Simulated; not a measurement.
# Lattice dynamics of EuSe (Fm-3m)

How does EuSe (Fm-3m) vibrate, and is this structure a minimum?

Main program and level: unnamed code; DFT PBEsol+U, scalar-relativistic, plane waves, PAW.

### Step 1. Set-up

It takes space group Fm-3m (No. 225, cubic). The conventional cell has a = 6.191 Å, b = 6.191 Å, c = 6.191 Å, α = 90.00°, β = 90.00°, γ = 90.00°. Eu has 6 Se at 3.10 Å nearest. Nearest to Se lie 6 Eu at 3.10 Å. Farther neighbours and most contacts between anions are not listed.

### Step 2. A magnetic order at the starting cell, 2 atoms

Phonons depend on the magnetic state, so simple orders are compared first, at the starting cell. This run starts ferromagnetic.

Contents of input.yaml:

```yaml
crystal:
  lattice:
    - [0.0, 3.0955, 3.0955]
    - [3.0955, 0.0, 3.0955]
    - [3.0955, 3.0955, 0.0]
  atoms:
    - { symbol: Eu, position: [0.0, 0.0, 0.0], spin: 7.0 }
    - { symbol: Se, position: [0.5, 0.5, 0.5] }
kpoints:
  mp_grid: { grid: [8, 8, 8] }
hamiltonian:
  xc: pbesol
  hubbard: { sites: [{ species: Eu, l: f, u_eff: 6.0 }] }
scf:
  occupations: { method: gaussian, width: 0.05 }
  max_iter: 100
output:
  forces: true
  stress: true
  eigenvalues: true
  populations: true
magnetization:
  spin_polarized: true
```

On the command line:

```console
$ dft run input.yaml --threads 4 --pin off --max-ram 14336MiB --backend cpu --events-out ev --progress --plain --runs-dir out
```

Numbers of over 12 decimals in the logs are rounded to 6 here.

The log of the run:

```text
Eu: projections on atomic orbitals take those of the free atom [Kr 4d10] 4f7 5s2 5p6 5d0 6s2, of charge +0.00 (hamiltonian.pseudopotentials.projection_atoms); the dataset's partial waves leave at most 1.0e-3 of an orbital's norm unspanned inside its sphere
[...]
k-point 28 ↓: bands = [... 13 lower, 12.8387, 12.8387, 14.3922, 15.0719, 16.0865, 18.1363, 18.1363, 18.2904, ... 6 higher]
Occupation matrices written to <dir>
--- Löwdin populations: 2 sites ---
  site symbol       q [e]    m [muB]
     0     Eu     16.6959     7.0831
     1     Se     16.2753    -0.0886
  spilling = 0.000872 (of n_electrons = 33.000000)
[key lines of the parts left out:]
SCF converged after 12 iterations (8 of them in the search for the orbital order of the open f shells)
Magnetization: 7.0000 μB (20.0000 up, 13.0000 down)
Free energy (F): -14092.479240 eV
Fermi energy:    9.479513 eV
P = ⅓ Tr σ = -1.8244 GPa (-18.244 kbar)
```

It took 4.5 s on 4 threads of Arm Neoverse V2, shared host; peak memory 0.45 GiB.

This step gave:

```yaml
magnetization: 7 μB
absolute_magnetization: 7.136 μB
site_moments: 6.890, -0.06566 μB
pressure: -1.824 GPa
gap_on_the_k_mesh: 0.6793 eV
volume_per_atom: 29.66 Å³
gap_by_spin: 0.6793, 2.033 eV
direct_gap_on_mesh: 1.215 eV
```

At this level the gap is 0.68 eV on the k-mesh of the self-consistent run, which can miss the band edges. The cell carries a net spin moment of 7.00 μB and an absolute one of 7.14 μB.

### Step 3. A magnetic order at the starting cell, 4 atoms

Phonons depend on the magnetic state, so simple orders are compared first, at the starting cell. This run starts antiferromagnetic, q = (0.5, 0.5, 0.5).

System of this step: EuSe (Fm-3m). It takes space group Fm-3m (No. 225, cubic). The conventional cell has a = 6.191 Å, b = 6.191 Å, c = 6.191 Å, α = 90.00°, β = 90.00°, γ = 90.00°. Nearest to Eu lie 6 Se at 3.10 Å. Se has 6 Eu at 3.10 Å nearest. Farther neighbours and most contacts between anions are not listed.

input.yaml, the sections that differ from step 2:

```yaml
crystal:
  lattice:
    - [3.0955, 0.0, -3.0955]
    - [3.0955, -3.0955, 0.0]
    - [-3.0955, -3.0955, -6.191]
  atoms:
    - { symbol: Eu, position: [0.0, 0.5, 0.5], spin: -7.0 }
    - { symbol: Eu, position: [0.0, 0.0, 0.0], spin: 7.0 }
    - { symbol: Se, position: [0.5, 0.25, 0.75] }
    - { symbol: Se, position: [0.5, 0.75, 0.25] }
kpoints:
  mp_grid: { grid: [9, 9, 9] }
# hamiltonian, scf, output, magnetization: as in step 2
```

The log of the run:

```text
[...]
Crystal: 4 atoms, lattice volume = 118.646 Å³
Basis set: ecut = 420 eV, 2381 PW (Γ), exchange–correlation on 60×60×108 points (8 copies of the dense FFT grid, shifted against one another)
Bands: 49, of which v1, the nominal top of the filled ones, is band 33 counted from 1 (32 counted from 0)
Symmetry: 12 space group operations
[...]
k-point 84 ↓: bands = [... 29 lower, 7.9080, 7.9459, 7.9911, 7.9989, 12.2541, 12.4325, 13.0329, 13.6894, ... 12 higher]
Occupation matrices written to <dir>
--- Löwdin populations: 4 sites ---
  site symbol       q [e]    m [muB]
     0     Eu     16.6946    -7.0733
     1     Eu     16.6946     7.0733
     2     Se     16.2761    -0.0000
     3     Se     16.2761    -0.0000
  spilling = 0.000886 (of n_electrons = 66.000000)
[key lines of the parts left out:]
SCF converged after 12 iterations (8 of them in the search for the orbital order of the open f shells)
Magnetization: 0.0000 μB (33.0000 up, 33.0000 down)
Free energy (F): -28184.956665 eV
Fermi energy:    9.464721 eV
P = ⅓ Tr σ = -1.7697 GPa (-17.697 kbar)
```

It took 43 s on 4 threads; peak memory 1.2 GiB; 2.6 min of CPU time.

At this level the gap is 1.26 eV on the k-mesh of the self-consistent run, which can miss the band edges. The cell carries a net spin moment of 0.00 μB and an absolute one of 14.22 μB, so the moments cancel.

### Step 4. A magnetic order at the starting cell, 4 atoms (run 2)

Phonons depend on the magnetic state, so simple orders are compared first, at the starting cell. This run starts antiferromagnetic, q = (0.5, 0.5, 0).

input.yaml, the sections that differ from step 3:

```yaml
crystal:
  lattice:
    - [3.0955, -3.0955, 0.0]
    - [-3.0955, -3.0955, 0.0]
    - [0.0, 0.0, -6.191]
  atoms:
    - { symbol: Eu, position: [0.5, 0.5, 0.5], spin: -7.0 }
    - { symbol: Eu, position: [0.0, 0.0, 0.0], spin: 7.0 }
    - { symbol: Se, position: [0.5, 0.5, 0.0] }
    - { symbol: Se, position: [0.0, 0.0, 0.5] }
kpoints:
  mp_grid: { grid: [6, 6, 6] }
# hamiltonian, scf, output, magnetization: as in step 3
```

The log of the run:

```text
[...]
Crystal: 4 atoms, lattice volume = 118.646 Å³
Basis set: ecut = 420 eV, 2373 PW (Γ), exchange–correlation on 60×60×90 points (8 copies of the dense FFT grid, shifted against one another)
Bands: 49, of which v1, the nominal top of the filled ones, is band 33 counted from 1 (32 counted from 0)
Symmetry: 16 space group operations
[...]
k-point 39 ↓: bands = [... 29 lower, 7.9317, 7.9317, 7.9344, 8.1236, 12.3172, 12.3172, 12.9518, 12.9518, ... 12 higher]
Occupation matrices written to <dir>
--- Löwdin populations: 4 sites ---
  site symbol       q [e]    m [muB]
     0     Eu     16.6942    -7.0489
     1     Eu     16.6942     7.0489
     2     Se     16.2768    -0.0303
     3     Se     16.2768     0.0303
  spilling = 0.000879 (of n_electrons = 66.000000)
[key lines of the parts left out:]
SCF converged after 12 iterations (7 of them in the search for the orbital order of the open f shells)
Magnetization: 0.0000 μB (33.0000 up, 33.0000 down)
Free energy (F): -28184.947520 eV
Fermi energy:    9.465901 eV
P = ⅓ Tr σ = -1.7508 GPa (-17.508 kbar)
```

Run time: 19 s. Hardware: 4 threads; peak memory 0.74 GiB; 74 s of CPU time.

The cell carries a net spin moment of 0.00 μB and an absolute one of 14.13 μB, so the moments cancel.

### Step 5. The orders compared

An antiferromagnetic start is carried into the relaxation if it ends more than 3 meV per atom below the ferromagnetic start.

This step gave:

```
start carried on : ferromagnetic
```

Orders, by row:

```tsv
starting order	atoms	energy from the first start (meV/atom)	largest moment (μB)	gap on mesh (eV)	net moment of the cell (μB)	order kept
ferromagnetic	2	0	6.89	0.68	7	yes
antiferromagnetic, q = (0.5, 0.5, 0.5)	4	0.5	6.9	1.26	0	yes
antiferromagnetic, q = (0.5, 0.5, 0)	4	2.7	6.89	1.14	0	yes
```

The start carried on is the ferromagnetic one.

### Step 6. Relaxation, k-mesh 6×6×6

Harmonic phonons are second derivatives at a point where the forces vanish, and they are wanted at zero stress, so atoms and cell are relaxed first.

System of this step: EuSe (Fm-3m). It takes space group Fm-3m (No. 225, cubic). Conventional cell: a = 6.191 Å, b = 6.191 Å, c = 6.191 Å, α = 90.00°, β = 90.00°, γ = 90.00°. Nearest to Eu lie 6 Se at 3.10 Å. Nearest to Se lie 6 Eu at 3.10 Å. Farther neighbours and most contacts between anions are not listed.

input.yaml, the sections that differ from step 4:

```yaml
crystal:
  lattice:
    - [0.0, 3.0955, 3.0955]
    - [3.0955, 0.0, 3.0955]
    - [3.0955, 3.0955, 0.0]
  atoms:
    - { symbol: Eu, position: [0.0, 0.0, 0.0], spin: 7.58 }
    - { symbol: Se, position: [0.5, 0.5, 0.5] }
scf:
  occupations: { method: gaussian, width: 0.02 }
relax:
  adjacent_minimum: "off"
  f_tol: 0.005
  max_steps: 80
  cell: { stress_tol: 0.05 }
# kpoints, hamiltonian, output, magnetization: as in step 4
```

The log of the run:

```text
Warning: this run starts from the given moments with a Hubbard term on the open 4f shell of Eu (site 0, from 0). Moments do not say which orbitals of that shell are filled, and this run does not search for that, so it can stay in a state far above the lowest one. Run a single point of this input first, which does where it tells open_shell_order_search, and continue from it (checkpoint.read)
[...]
Crystal: 2 atoms, lattice volume = 59.323 Å³
Basis set: ecut = 420 eV, 1211 PW (Γ), exchange–correlation on 60×60×60 points (8 copies of the dense FFT grid, shifted against one another)
Bands: 25, of which v1, the nominal top of the filled ones, is band 17 counted from 1 (16 counted from 0)
Symmetry: 48 space group operations
[...]
k-points: 16 of 216
[...]
Starting moments: Σ|m| = 7.58 μB on 1 of 2 sites
[...]
SCF iter   1: F=—  HF=-14090.671444 eV  |F-HF|=—  |Δ(HF+E_count)|=         —  Δρ=2.54e-1 (↑2.54e-1 ↓1.89e-1)  dr2=2.69e0  dr2_m=2.66e1  M=7.000 μB ∫|m|=7.322 μB  β_m=1.00  ethr=3.10e-3  ⟨swp⟩=6.0  Hψ=3078  notcnv=0
[...]
SCF iter   5: F=—  HF=-14091.327204 eV  |F-HF|=—  |Δ(HF+E_count)|=    1.37e0  Δρ=4.63e-3 (↑3.68e-3 ↓4.63e-3)  dr2=4.10e-4  dr2_m=9.24e-3  M=7.000 μB ∫|m|=7.144 μB  β_m=0.30  ethr=2.13e-5  ⟨swp⟩=4.0  Hψ=1791  notcnv=0  defer=57
[...]
spin-set hold released at iteration 5 (site moments contracting): the magnetisation degrees of freedom join the quasi-Newton model from the next iteration; the mixer history was flushed
SCF iter   6: F=—  HF=-14091.913874 eV  |F-HF|=—  |Δ(HF+E_count)|=   5.87e-1  Δρ=4.78e-3 (↑2.91e-3 ↓4.78e-3)  dr2=1.45e-3  dr2_m=7.87e-3  M=7.000 μB ∫|m|=7.142 μB  β_m=0.65  ethr=1.24e-6  ⟨swp⟩=3.7  Hψ=1865  notcnv=0  defer=57
[...]
SCF iter  12: F=-14092.477788 eV  HF=-14092.477788 eV  |F-HF|=2.18e-9  |Δ(HF+E_count)|=   9.19e-8  Δρ=2.15e-6 (↑2.15e-6 ↓1.99e-6)  dr2=6.19e-10  dr2_m=1.94e-9  M=7.000 μB ∫|m|=7.139 μB  ethr=1.39e-10  ⟨swp⟩=5.3  Hψ=3037  notcnv=0
SCF 1 converged in 12 iterations: F = -14092.477788 eV  dr2 = 6.19e-10
[...]
relax step   1: F+E_penalty+E_count = -14092.47778816 eV  Δ(F+E_penalty+E_count) = +0.000e0 eV  max|allowed force component| = 6.574e-30 eV/Å  Δτ_max = 0.0000 Å  P = -1.802 GPa  Ω = 59.323 Å³  (12 SCF iters, dr2 threshold 1.00e-7 eV, accepted)
Crystal: 2 atoms, lattice volume = 56.313 Å³
Basis set: ecut = 420 eV, 1067 PW (Γ), exchange–correlation on 60×60×60 points (8 copies of the dense FFT grid, shifted against one another)
[...]
Starting moments: Σ|m| = 7.58 μB on 1 of 2 sites; this step starts from the density that it was given
[...]
SCF iter   7: F=-14092.492111 eV  HF=-14092.492111 eV  |F-HF|=6.73e-9  |Δ(HF+E_count)|=   8.27e-8  Δρ=5.04e-6 (↑5.04e-6 ↓3.17e-6)  dr2=6.62e-9  dr2_m=7.28e-9  M=7.000 μB ∫|m|=7.140 μB  ethr=2.89e-10  ⟨swp⟩=5.0  Hψ=2776  notcnv=0
SCF 2 converged in 7 iterations: F = -14092.492111 eV  dr2 = 6.62e-9
relax step   2: F+E_penalty+E_count = -14092.49211068 eV  Δ(F+E_penalty+E_count) = -1.432e-2 eV  max|allowed force component| = 6.574e-31 eV/Å  Δτ_max = 0.0000 Å  P = +0.530 GPa  Ω = 56.313 Å³  energy of the carried Pulay correction = +1.354e-3 eV  (7 SCF iters, dr2 threshold 2.00e-7 eV, accepted)
Crystal: 2 atoms, lattice volume = 56.970 Å³
Basis set: ecut = 420 eV, 1139 PW (Γ), exchange–correlation on 60×60×60 points (8 copies of the dense FFT grid, shifted against one another)
[...]
SCF iter   6: F=-14092.492806 eV  HF=-14092.492806 eV  |F-HF|=7.84e-10  |Δ(HF+E_count)|=   7.78e-8  Δρ=3.42e-6 (↑2.92e-6 ↓3.42e-6)  dr2=5.41e-9  dr2_m=4.36e-9  M=7.000 μB ∫|m|=7.140 μB  ethr=4.42e-10  ⟨swp⟩=5.3  Hψ=3211  notcnv=0
SCF 3 converged in 6 iterations: F = -14092.492806 eV  dr2 = 5.41e-9
relax step   3: F+E_penalty+E_count = -14092.49280643 eV  Δ(F+E_penalty+E_count) = -6.958e-4 eV  max|allowed force component| = 6.245e-31 eV/Å  Δτ_max = 0.0000 Å  P = -0.035 GPa  Ω = 56.970 Å³  energy of the carried Pulay correction = +1.048e-3 eV  (6 SCF iters, dr2 threshold 2.00e-7 eV, accepted)
[...]
SCF iter   6: F=-14092.491764 eV  HF=-14092.491764 eV  |F-HF|=1.46e-11  |Δ(HF+E_count)|=  5.38e-10  Δρ=2.40e-7 (↑2.40e-7 ↓2.13e-7)  dr2=1.30e-11  dr2_m=1.66e-11  M=7.000 μB ∫|m|=7.140 μB  ethr=1.00e-12  ⟨swp⟩=5.1  Hψ=4045  notcnv=0
SCF 4 converged in 6 iterations: F = -14092.491764 eV  dr2 = 1.30e-11
relax step   4: F+E_penalty+E_count = -14092.49176433 eV  Δ(F+E_penalty+E_count) = +1.042e-3 eV  max|allowed force component| = 3.369e-31 eV/Å  Δτ_max = 0.0000 Å  P = -0.040 GPa  Ω = 56.970 Å³  stress off target by 3.96e-2 GPa  SCF on the basis re-selected at this cell (its energy is not comparable with the rows above)  (6 SCF iters)
basis re-selected at this cell: Δ(F+E_penalty+E_count) = +1.042e-3 eV, ΔP = -0.005 GPa vs the last step (what re-selecting the basis moved, of the pressure what is left beyond the Pulay correction that the steps carried, after the strain that the cell walked since its last selection, with what the two solves' SCF thresholds leave and, on support functions, any second-order correction that the steps lacked; it is no m [...]
SCF converged after 6 iterations
Magnetization: 7.0000 μB (20.0000 up, 13.0000 down)
Absolute magnetization: 7.1353 μB (∫|ρ↑−ρ↓|, with the PAW one-centre terms)
[...]
Per-site moments (μB) at R_I (Å): [(6.877049, 1.259783), (-0.064986, 1.259783)]
Free energy (F): -14092.491764 eV
[...]
Internal energy: -14092.491764 eV  (E = F + TS)
E sigma→0 (E₀):  -14092.491764 eV
Fermi energy:    9.990418 eV
[...]
--- Stress (GPa, compression-positive) ---
       -0.039639      -0.000000      -0.000000
       -0.000000      -0.039639      -0.000000
       -0.000000      -0.000000      -0.039639
  P = ⅓ Tr σ = -0.0396 GPa (-0.396 kbar)
--- Band table (eV; the first three rows and the last of 32) ---
  k-point 0 ↑: bands = [... 13 lower, 8.3433, 8.5272, 8.5272, 8.5272, 9.7534, 9.7534, 9.7534, 11.6381, ... 4 higher]
  k-point 1 ↑: bands = [... 13 lower, 8.3629, 8.4914, 8.4914, 8.5285, 8.9942, 9.2324, 9.2324, 12.1046, ... 4 higher]
  k-point 2 ↑: bands = [... 13 lower, 8.3857, 8.4263, 8.4263, 8.5311, 8.5964, 8.6578, 8.6578, 12.7160, ... 4 higher]
  k-point 15 ↓: bands = [... 13 lower, 12.1063, 14.7794, 14.9386, 15.9379, 16.7649, 17.1192, 18.5391, 18.8411, ... 4 higher]
Occupation matrices written to <dir>
--- Relaxed structure (3 steps of the walk, 3 accepted, 1 SCFs on fresh bases) ---
  F+E_penalty+E_count = -14092.49176433 eV   max|allowed force component| = 3.369e-31 eV/Å   (the final SCF, on the basis selected at the relaxed cell)
  cell:  # Å, volume = 56.9698 Å³
    - [0, 3.054018, 3.054018]
    - [3.054018, 0, 3.054018]
    - [3.054018, 3.054018, 0]
  atoms:
    - { symbol: Eu, position: [0, 0, 0] }
    - { symbol: Se, position: [0.5, 0.5, 0.5] }
--- Löwdin populations: 2 sites ---
  site symbol       q [e]    m [muB]
     0     Eu     16.7407     7.0840
     1     Se     16.2317    -0.0897
  spilling = 0.000835 (of n_electrons = 33.000000)
```

Elapsed: 4.5 s, on 4 threads; peak memory 0.41 GiB.

The steps of the relaxation:

```tsv
step	energy less that of the first step (eV)	largest force component (eV/Å)	pressure (GPa)	volume (Å³)
1	0.0000	0.0000	-1.80	59.32
2	-0.0143	0.0000	0.53	56.31
3	-0.0150	0.0000	-0.04	56.97
4*	-0.0140	0.0000	-0.04	56.97
```

Relaxation steps marked * repeat the geometry before them on a plane-wave basis chosen anew for their cell, so energy and pressure can jump there.

The run keeps the 48 symmetry operations that it works with, so distortions that break them were not tested.

```tsv
conventional cell, symmetrised	before	after	change
a (Å)	6.191	6.108	-1.3 %
b (Å)	6.191	6.108	-1.3 %
c (Å)	6.191	6.108	-1.3 %
volume (Å³/atom)	29.66	28.48	-4.0 %
```

Final coordinates:

```
Eu Se
1.0
     0.00000    3.05402    3.05402
     3.05402    0.00000    3.05402
     3.05402    3.05402    0.00000
Eu Se
1 1
Direct
  0.00000 0.00000 0.00000
  0.50000 0.50000 0.50000
```

Numbers from this step:

```
magnetization          : 7.000 μB
absolute magnetization : 7.135 μB
site moments           : 6.877, -0.06499 μB
pressure               : -0.03964 GPa
gap on the k-mesh      : 0.4740 eV
volume per atom        : 28.48 Å³
gap by spin            : 0.4740, 1.927 eV
direct gap on mesh     : 1.018 eV
```

In this step the volume went from 29.66 to 28.48 Å³/atom.

### Step 7. Bringing the structure to rest, k-mesh 8×8×8

The relaxation is repeated from its end, on the mesh and smearing that suit the cell and gap now reached.

input.yaml, the sections that differ from step 6:

```yaml
crystal:
  lattice:
    - [0.0, 3.0540182357, 3.0540182357]
    - [3.0540182357, 0.0, 3.0540182357]
    - [3.0540182357, 3.0540182357, 0.0]
  atoms:
    - { symbol: Eu, position: [0.0, 0.0, 0.0], spin: 7.56 }
    - { symbol: Se, position: [0.5, 0.5, 0.5] }
kpoints:
  mp_grid: { grid: [8, 8, 8] }
output:
  forces: true
  stress: true
  eigenvalues: true
  populations: true
  write_density: true
  write_potential: true
  elf: true
  volumetric_format: npy
# hamiltonian, scf, magnetization, relax: as in step 6
```

The log of the run:

```text
[...]
Crystal: 2 atoms, lattice volume = 56.970 Å³
Basis set: ecut = 420 eV, 1139 PW (Γ), exchange–correlation on 60×60×60 points (8 copies of the dense FFT grid, shifted against one another)
Bands: 25, of which v1, the nominal top of the filled ones, is band 17 counted from 1 (16 counted from 0)
Symmetry: 48 space group operations
[...]
cell:  # Å, volume = 56.8547 Å³
    - [0, 3.051959, 3.051959]
    - [3.051959, 0, 3.051959]
    - [3.051959, 3.051959, 0]
  atoms:
    - { symbol: Eu, position: [0, 0, 0] }
    - { symbol: Se, position: [0.500000, 0.500000, 0.500000] }
--- Löwdin populations: 2 sites ---
  site symbol       q [e]    m [muB]
     0     Eu     16.7446     7.0854
     1     Se     16.2280    -0.0912
  spilling = 0.000832 (of n_electrons = 33.000000)
[key lines of the parts left out:]
SCF converged after 5 iterations
Magnetization: 7.0000 μB (20.0000 up, 13.0000 down)
Free energy (F): -14092.493637 eV
Fermi energy:    10.014977 eV
P = ⅓ Tr σ = 0.0240 GPa (0.240 kbar)
```

Run time: 5.7 s. Hardware: 4 threads; peak memory 0.46 GiB.

Little changed from the start: no atom moved by 0.005 Å and no cell edge by 0.1 %.

Numbers from this step:

```
magnetization          : 7 μB
absolute magnetization : 7.137 μB
site moments           : 6.876, -0.06594 μB
pressure               : 0.02400 GPa
gap on the k-mesh      : 0.4643 eV
volume per atom        : 28.43 Å³
gap by spin            : 0.4643, 1.924 eV
direct gap on mesh     : 1.009 eV
```

In this step the volume went from 28.48 to 28.43 Å³/atom.

(Continued in part 2 of 3.)

[Logs are printed without paths, hosts, clocks, repeated set-up lines and the standing remarks that a program may print on its own settings, such as how far it seeks lower states.]

[Hosts, paths, dates, database ids (printed as entryN), source tags and the programs' standing remarks are cut or masked in the printed files.]
